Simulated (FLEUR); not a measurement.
**Magnetic state of ScCo2 from several starts**

A self-consistent run ends on one state, which hangs on the start. Several orders of ScCo2 are started in FLEUR and their energies compared.

Program: FLEUR MaX-R8.1. Level of theory: PBE; all-electron FLAPW, Dirac cores, scalar-relativistic bands. Results are calculated unless marked as measured.

### 1. Starting point

Symmetry: Fd-3m, No. 227, cubic system. The conventional cell has a = 6.890 Å, b = 6.890 Å, c = 6.890 Å, α = 90.00°, β = 90.00°, γ = 90.00°. Sc has 12 Co at 2.86 Å and 4 Sc at 2.98 Å nearest. Co has 6 Co at 2.44 Å and 6 Sc at 2.86 Å nearest. Farther neighbours are not listed.

Structure file:

```xyz
6
Lattice="0.0000 3.4450 3.4450 3.4450 0.0000 3.4450 3.4450 3.4450 0.0000" Properties=species:S:1:pos:R:3 pbc="T T T"
Sc    0.0000    0.0000    0.0000
Sc    1.7225    1.7225    1.7225
Co    4.3062    4.3062    4.3062
Co    4.3062    2.5837    2.5837
Co    2.5837    2.5837    4.3062
Co    2.5837    4.3062    2.5837
```

### 2. Run 1 (ferro ++++)

The parallel start comes first: it shows whether parallel moments hold.

inpgen writes inp.xml from crystal.txt; cutoffs, mixing, functional, smearing and local orbitals are then set in the file. The k list default-1 (kpts.xml, not shown) is a Γ-centred 8×8×8 mesh; where the ranks do not divide the number of points, some are split in two of half the weight.

The input, inp.xml:

```
<?xml version="1.0" encoding="UTF-8" standalone="no"?>
<fleurInput fleurInputVersion="0.39">
   <comment>
      ScCo2
   </comment>
   <calculationSetup>
      <cutoffs Kmax="3.66" Gmax="11.0" GmaxXC="11.0" numbands="0"/>
      <scfLoop itmax="90" minDistance="0.00002" maxIterBroyd="15" imix="Anderson" alpha="0.05" precondParam="0.0" spinf="2.0" sdNocoIR="T"/>
      <coreElectrons ctail="T" frcor="F" kcrel="0" coretail_lmax="0"/>
      <xcFunctional name="pbe" relativisticCorrections="F"/>
      <magnetism jspins="2"/>
      <soc l_soc="F" theta="0.0" phi="0.0" spav="F"/>
      <expertModes spex="0" secvar="F"/>
      <geometryOptimization l_f="F" forcealpha="1.0" forcemix="BFGS" epsdisp="0.00001" epsforce="0.00001"/>
      <ldaU l_linMix="F" mixParam="0.05" spinf="1.0"/>
   </calculationSetup>
   <cell>
      <bzIntegration valenceElectrons="90.0" mode="hist" fermiSmearingEnergy="0.00293995">
         <kPointListSelection listName="default-1"/>
         <xi:include xmlns:xi="http://www.w3.org/2001/XInclude" href="kpts.xml"> </xi:include>
      </bzIntegration>
      <xi:include xmlns:xi="http://www.w3.org/2001/XInclude" href="sym.xml"> </xi:include>
      <bulkLattice scale="1.0">
         <bravaisMatrix>
            <row-1>    0.0000000000000000     6.5101064992469997     6.5101064992469997</row-1>
            <row-2>    6.5101064992469997     0.0000000000000000     6.5101064992469997</row-2>
            <row-3>    6.5101064992469997     6.5101064992469997     0.0000000000000000</row-3>
         </bravaisMatrix>
      </bulkLattice>
   </cell>
   <atomSpecies>
      <species name="Scandium (Sc)" element="Sc" atomicNumber="21">
         <mtSphere radius="2.8" gridPoints="925" logIncrement="0.013"/>
         <atomicCutoffs lmax="10" lnonsphr="8"/>
         <electronConfig flipSpins="F">
            <coreConfig>(1s1/2) (2s1/2) (2p1/2) (2p3/2)</coreConfig>
            <valenceConfig>(3s1/2) (3p1/2) (3p3/2) (4s1/2) (3d3/2) (3d5/2)</valenceConfig>
            <stateOccupation state="(3d3/2)" spinUp="0.200000" spinDown="0.200000"/>
            <stateOccupation state="(3d5/2)" spinUp="0.300000" spinDown="0.300000"/>
         </electronConfig>
         <energyParameters s="4" p="4" d="3" f="4"/>
         <lo type="SCLO" l="0" n="3" eDeriv="0"/>
         <lo type="SCLO" l="1" n="3" eDeriv="0"/>
      </species>
      <species name="Cobalt (Co2.000" element="Co" atomicNumber="27">
         <mtSphere radius="2.24" gridPoints="741" logIncrement="0.016"/>
         <atomicCutoffs lmax="8" lnonsphr="6"/>
         <electronConfig flipSpins="F">
            <coreConfig>(1s1/2) (2s1/2) (2p1/2) (2p3/2)</coreConfig>
            <valenceConfig>(3s1/2) (3p1/2) (3p3/2) (4s1/2) (3d3/2) (3d5/2)</valenceConfig>
            <stateOccupation state="(3d3/2)" spinUp="1.5" spinDown="1.3"/>
            <stateOccupation state="(3d5/2)" spinUp="3.0" spinDown="1.2"/>
         </electronConfig>
         <energyParameters s="4" p="4" d="3" f="4"/>
         <lo type="SCLO" l="0" n="3" eDeriv="0"/>
         <lo type="SCLO" l="1" n="3" eDeriv="0"/>
      </species>
   </atomSpecies>
   <atomGroups>
      <atomGroup species="Scandium (Sc)">
         <relPos label="                   1">-1.000/8.000 -1.000/8.000 -1.000/8.000</relPos>
         <relPos label="                   2">1.000/8.000 1.000/8.000 1.000/8.000</relPos>
         <force calculate="T" relaxXYZ="TTT"/>
      </atomGroup>
      <atomGroup species="Cobalt (Co2.000">
         <relPos label="                   3">1.000/2.000 1.000/2.000 1.000/2.000</relPos>
         <relPos label="                   4">.0000000000 1.000/2.000 1.000/2.000</relPos>
         <relPos label="                   5">1.000/2.000 1.000/2.000 .0000000000</relPos>
         <relPos label="                   6">1.000/2.000 .0000000000 1.000/2.000</relPos>
         <force calculate="T" relaxXYZ="TTT"/>
      </atomGroup>
   </atomGroups>
   <output dos="F" band="F" slice="F">
      <bandDOS minEnergy="-.5*Htr" maxEnergy="0.5*Htr" sigma="0.015" storeEVData="T"/>
      <plotting iplot="0" polar="F">
         <plot TwoD="T" vec1="  1.0  0.0  0.0" vec2="  0.0  1.0  0.0" vec3="  0.0  0.0  1.0" zero="  0.0  0.0  0.0" file="plot"/>
      </plotting>
      <moessbauerParams electricFieldGradient="F" isomerShift="F" coreHyperfine="F" valenceHyperfine="F"/>
   </output>
</fleurInput>
```

The input, crystal.txt:

```
ScCo2
&input film=F cartesian=F /
0.00000000000  3.44500000000  3.44500000000
3.44500000000  0.00000000000  3.44500000000
3.44500000000  3.44500000000  0.00000000000
1.8897261246
1.0 1.0 1.0

6
21 0.00000000000  0.00000000000  0.00000000000
21 0.25000000000  0.25000000000  0.25000000000
27 0.62500000000  0.62500000000  0.62500000000 : 2.000
27 0.12500000000  0.62500000000  0.62500000000 : 2.000
27 0.62500000000  0.62500000000  0.12500000000 : 2.000
27 0.62500000000  0.12500000000  0.62500000000 : 2.000

&kpt div1=8 div2=8 div3=8 gamma=T /
```

Started as:

```
$ OMP_NUM_THREADS=1 inpgen -f crystal.txt > inpgen.log  # inp.xml is then edited as shown
$ OMP_NUM_THREADS=1 mpirun -n 2 fleur_MPI > fleur.log
```

The program printed:

```text
Welcome to FLEUR        (www.flapw.de)
      MaX-Release 8.1          (www.max-centre.eu)

 ========== k-point set info ==========
 Selected k-point list: default-1
 k-point list type: mesh
 0 x 0 x 0
 Number of k points: 30

 ------------Calculation Setup---------------------------
 Number of MPI-tasks      :            2
 Number of PE/node        :            2
 Number of OMP-threads    :            1
 k-points in parallel     :            2
 pe's per k-point         :            1
 No of k-point loops      :           15
 Eigenvalue solver        :       lapack
 Number of basis functions:          505
 Approximate size of matrices (H+S) per k-point:         0.004 GB
 --------------------------------------------------------
 Iteration:     1   Distance:      21.37947010 me/bohr^3
 Iteration:     2   Distance:      17.67612995 me/bohr^3
 Iteration:     3   Distance:      12.46569137 me/bohr^3
 Iteration:     4   Distance:      15.16201410 me/bohr^3
 Iteration:     5   Distance:      10.40703714 me/bohr^3
 Iteration:     6   Distance:       9.42158478 me/bohr^3
 Iteration:     7   Distance:       4.88809879 me/bohr^3
 Iteration:     8   Distance:       1.65943007 me/bohr^3
 Iteration:     9   Distance:       2.30562549 me/bohr^3
 Iteration:    10   Distance:       1.01434656 me/bohr^3
[... 14 iterations left out ...]
 Iteration:    25   Distance:       0.00129035 me/bohr^3
 Iteration:    26   Distance:       0.00071005 me/bohr^3
 Iteration:    27   Distance:       0.00073985 me/bohr^3
 Iteration:    28   Distance:       0.00042348 me/bohr^3
 Iteration:    29   Distance:       0.00013254 me/bohr^3
 Iteration:    30   Distance:       0.00007005 me/bohr^3
 Iteration:    31   Distance:       0.00006846 me/bohr^3
 Iteration:    32   Distance:       0.00003555 me/bohr^3
 Iteration:    33   Distance:       0.00002868 me/bohr^3
 Iteration:    34   Distance:       0.00001897 me/bohr^3

 ********************************************************************
 Run finished successfully
 Stop message:
   all done
 ********************************************************************

--- out.xml (last complete iteration) ---
<iteration numberForCurrentRun="   34" overallNumber="   34">
         <energyParameters units="Htr">
            <atomicEP atomType="1" spin="1" branch="4s" branchLowest="-1.46" branchHighest="1.54" value="0.2685855907"/>
            <atomicEP atomType="1" spin="1" branch="4p" branchLowest="-0.65" branchHighest="1.96" value="0.3765346050"/>
            <atomicEP atomType="1" spin="1" branch="3d" branchLowest="-9.99" branchHighest="0.57" value="0.3843173586"/>
            <atomicEP atomType="1" spin="1" branch="4f" branchLowest="-9.99" branchHighest="2.44" value="0.6512634530"/>
            <loAtomicEP atomType="1" spin="1" branch="3s" branchLowest="-16.87" branchHighest="-1.46" value="-1.4675942671"/>
            <loAtomicEP atomType="1" spin="1" branch="3p" branchLowest="-13.71" branchHighest="-0.65" value="-0.6832532145"/>
            <atomicEP atomType="2" spin="1" branch="4s" branchLowest="-3.17" branchHighest="1.90" value="0.1815752485"/>
            <atomicEP atomType="2" spin="1" branch="4p" branchLowest="-1.81" branchHighest="2.50" value="0.3175177413"/>
            <atomicEP atomType="2" spin="1" branch="3d" branchLowest="-9.99" branchHighest="0.39" value="0.2574389707"/>
            <atomicEP atomType="2" spin="1" branch="4f" branchLowest="-9.99" branchHighest="3.70" value="0.6339816991"/>
            <loAtomicEP atomType="2" spin="1" branch="3s" branchLowest="-32.44" branchHighest="-3.17" value="-3.1776388618"/>
            <loAtomicEP atomType="2" spin="1" branch="3p" branchLowest="-27.69" branchHighest="-1.81" value="-1.8282340327"/>
            <atomicEP atomType="1" spin="2" branch="4s" branchLowest="-1.46" branchHighest="1.53" value="0.2499394188"/>
            <atomicEP atomType="1" spin="2" branch="4p" branchLowest="-0.66" branchHighest="1.95" value="0.3573528335"/>
            <atomicEP atomType="1" spin="2" branch="3d" branchLowest="-9.99" branchHighest="0.57" value="0.3712482384"/>
            <atomicEP atomType="1" spin="2" branch="4f" branchLowest="-9.99" branchHighest="2.43" value="0.6315611876"/>
            <loAtomicEP atomType="1" spin="2" branch="3s" branchLowest="-16.88" branchHighest="-1.46" value="-1.4741972262"/>
            <loAtomicEP atomType="1" spin="2" branch="3p" branchLowest="-13.71" branchHighest="-0.66" value="-0.6901717312"/>
            <atomicEP atomType="2" spin="2" branch="4s" branchLowest="-3.12" branchHighest="1.93" value="0.1799124047"/>
            <atomicEP atomType="2" spin="2" branch="4p" branchLowest="-1.76" branchHighest="2.53" value="0.3131623222"/>
            <atomicEP atomType="2" spin="2" branch="3d" branchLowest="-9.99" branchHighest="0.43" value="0.2914451998"/>
            <atomicEP atomType="2" spin="2" branch="4f" branchLowest="-9.99" branchHighest="3.73" value="0.6277219554"/>
            <loAtomicEP atomType="2" spin="2" branch="3s" branchLowest="-32.41" branchHighest="-3.12" value="-3.1298147759"/>
            <loAtomicEP atomType="2" spin="2" branch="3p" branchLowest="-27.67" branchHighest="-1.76" value="-1.7816594149"/>
         </energyParameters>
         <bandgap value="0.0090340499" units="eV"/>
         <sumValenceSingleParticleEnergies value="-72.0515868871" units="Htr"/>
         <FermiEnergy value="0.3333367291" units="Htr"/>
         <valenceDensity>
            <mtCharges spin="1">
               <mtCharge atomType="1" total="4.8932109" s="1.1790780" p="3.1601277" d="0.5191753" f="0.0252102"/>
               <mtCharge atomType="2" total="8.5070561" s="1.2160684" p="3.1672818" d="4.1118388" f="0.0090013"/>
            </mtCharges>
            <mtCharges spin="2">
               <mtCharge atomType="1" total="5.1916328" s="1.1928263" p="3.2136132" d="0.7486953" f="0.0276346"/>
               <mtCharge atomType="2" total="7.4241698" s="1.2151203" p="3.1859859" d="3.0114141" f="0.0092156"/>
            </mtCharges>
            <spinDependentCharge spin="1" total="46.7119060" interstitial="2.8972598" mtSpheres="43.8146462"/>
            <spinDependentCharge spin="2" total="43.2880940" interstitial="3.2081495" mtSpheres="40.0799445"/>
            <totalCharge value="90.0000000000"/>
         </valenceDensity>
         <coreStates atomType="     1" atomicNumber=" 21" spin="1" kinEnergy="    357.4641859132" eigValSum="   -219.0216219325" lostElectrons=" 0.000000">
            <state n="1" l="0" j="0.5" energy="-161.0141044694" weight="1.0000000000"/>
            <state n="2" l="0" j="0.5" energy="-16.8743811140" weight="1.0000000000"/>
            <state n="2" l="1" j="0.5" energy="-13.8247519810" weight="1.0000000000"/>
            <state n="2" l="1" j="1.5" energy="-13.6541921840" weight="2.0000000000"/>
         </coreStates>
         <coreStates atomType="     1" atomicNumber=" 21" spin="2" kinEnergy="    357.4475332079" eigValSum="   -219.0277141879" lostElectrons=" 0.000000">
            <state n="1" l="0" j="0.5" energy="-161.0143481712" weight="1.0000000000"/>
            <state n="2" l="0" j="0.5" energy="-16.8760048905" weight="1.0000000000"/>
            <state n="2" l="1" j="0.5" energy="-13.8261462530" weight="1.0000000000"/>
            <state n="2" l="1" j="1.5" energy="-13.6556074366" weight="2.0000000000"/>
         </coreStates>
         <coreStates atomType="     2" atomicNumber=" 27" spin="1" kinEnergy="    624.8186026300" eigValSum="   -393.8965300000" lostElectrons=" 0.000000">
            <state n="1" l="0" j="0.5" energy="-278.3776228658" weight="1.0000000000"/>
            <state n="2" l="0" j="0.5" energy="-32.4370546595" weight="1.0000000000"/>
            <state n="2" l="1" j="0.5" energy="-28.0569604023" weight="1.0000000000"/>
            <state n="2" l="1" j="1.5" energy="-27.5124460362" weight="2.0000000000"/>
         </coreStates>
         <coreStates atomType="     2" atomicNumber=" 27" spin="2" kinEnergy="    625.0455301702" eigValSum="   -393.8228596431" lostElectrons=" 0.000000">
            <state n="1" l="0" j="0.5" energy="-278.3777785072" weight="1.0000000000"/>
            <state n="2" l="0" j="0.5" energy="-32.4143964168" weight="1.0000000000"/>
            <state n="2" l="1" j="0.5" energy="-28.0402572290" weight="1.0000000000"/>
            <state n="2" l="1" j="1.5" energy="-27.4952137450" weight="2.0000000000"/>
         </coreStates>
         <allElectronCharges>
            <spinDependentCharge spin="1" total="76.7119060" interstitial="2.8972598" mtSpheres="73.8146462"/>
            <spinDependentCharge spin="2" total="73.2880940" interstitial="3.2081495" mtSpheres="70.0799445"/>
            <totalCharge value="150.0000000015"/>
         </allElectronCharges>
         <magneticMomentsInMTSpheres units="muBohr">
            <globalMagMoment atomType="1" vec="0.00000   0.00000  -0.29842"/>
            <localMagMoment atomType="1" vec="0.00000   0.00000  -0.29842"/>
            <globalMagMoment atomType="2" vec="0.00000   0.00000   1.08289"/>
            <localMagMoment atomType="2" vec="0.00000   0.00000   1.08289"/>
         </magneticMomentsInMTSpheres>
         <moessbauerParams unitsHFF="kG" unitsIS="e/bohr^3" unitsEFG="Htr/bohr^2">
         </moessbauerParams>
         <totalEnergy value="    -7102.4359406404" units="Htr">
            <sumOfEigenvalues value="    -4099.0278177000">
               <coreElectrons value="-4026.9762308129"/>
               <valenceElectrons value="-72.0515868871"/>
            </sumOfEigenvalues>
            <densityCoulombPotentialIntegral value="-10885.9682396197"/>
            <densityEffectivePotentialIntegral value="-11297.3410746767"/>
            <chargeDenXCDenIntegral value="-317.0038624814"/>
            <FockExchangeEnergyValence value="0.0000000000"/>
            <FockExchangeEnergyCore value="0.0000000000"/>
            <atomTypeDependentContributions atomType="1">
               <electronNucleiInteractionDifferentMTs value="1813.8670272652"/>
               <MadelungTerm value="-13.7607896810"/>
            </atomTypeDependentContributions>
            <atomTypeDependentContributions atomType="2">
               <electronNucleiInteractionDifferentMTs value="6670.7514327228"/>
               <MadelungTerm value="-42.3819656568"/>
            </atomTypeDependentContributions>
            <tkbTimesEntropy value="0.0053920764"/>
            <freeEnergy value="-7102.4413327168"/>
            <extrapolationTo0K value="-7102.4386366786"/>
         </totalEnergy>
         <densityConvergence units="me/bohr^3">
            <chargeDensity spin="1" distance="0.0000098006"/>
            <chargeDensity spin="2" distance="0.0000106966"/>
            <overallChargeDensity distance="0.0000078041"/>
            <spinDensity distance="0.0000189746"/>
         </densityConvergence>
      </iteration>
```

Wall time 4.6 min (2 MPI ranks of Arm Neoverse N1, shared host); peak memory 0.18 GiB.

Spin moment in the muffin-tin sphere by atom:

```
atom  spin moment in the muffin-tin sphere (μB)
 Sc1                                      -0.30
 Sc2                                      -0.30
 Co3                                       1.08
 Co4                                       1.08
 Co5                                       1.08
 Co6                                       1.08
```

This step gave:

* free energy: -193267.2744 eV
* program's band gap on this mesh (in a metal only a level spacing): 0.009034 eV
* magnetization: 3.424 μB
* final state: ferromagnetic, with opposed induced moments

After 34 cycles the largest moment stands at 1.08 μB.

(Part 1 of 2 ends here.)

[Logs and program files are shortened in this print: banners, set-up blocks, solver, clock and traceback lines can be left out without a mark of their own.]

[Logs are printed without paths, hosts, clocks, repeated set-up lines and the standing remarks that a program may print on its own settings, such as how far it seeks lower states.]

[Hosts, paths, dates, database ids (printed as entryN), source tags and the programs' standing remarks are cut or masked in the printed files.]

[Where a cell is said to come from a database of computed structures, the database is the Materials Project.]
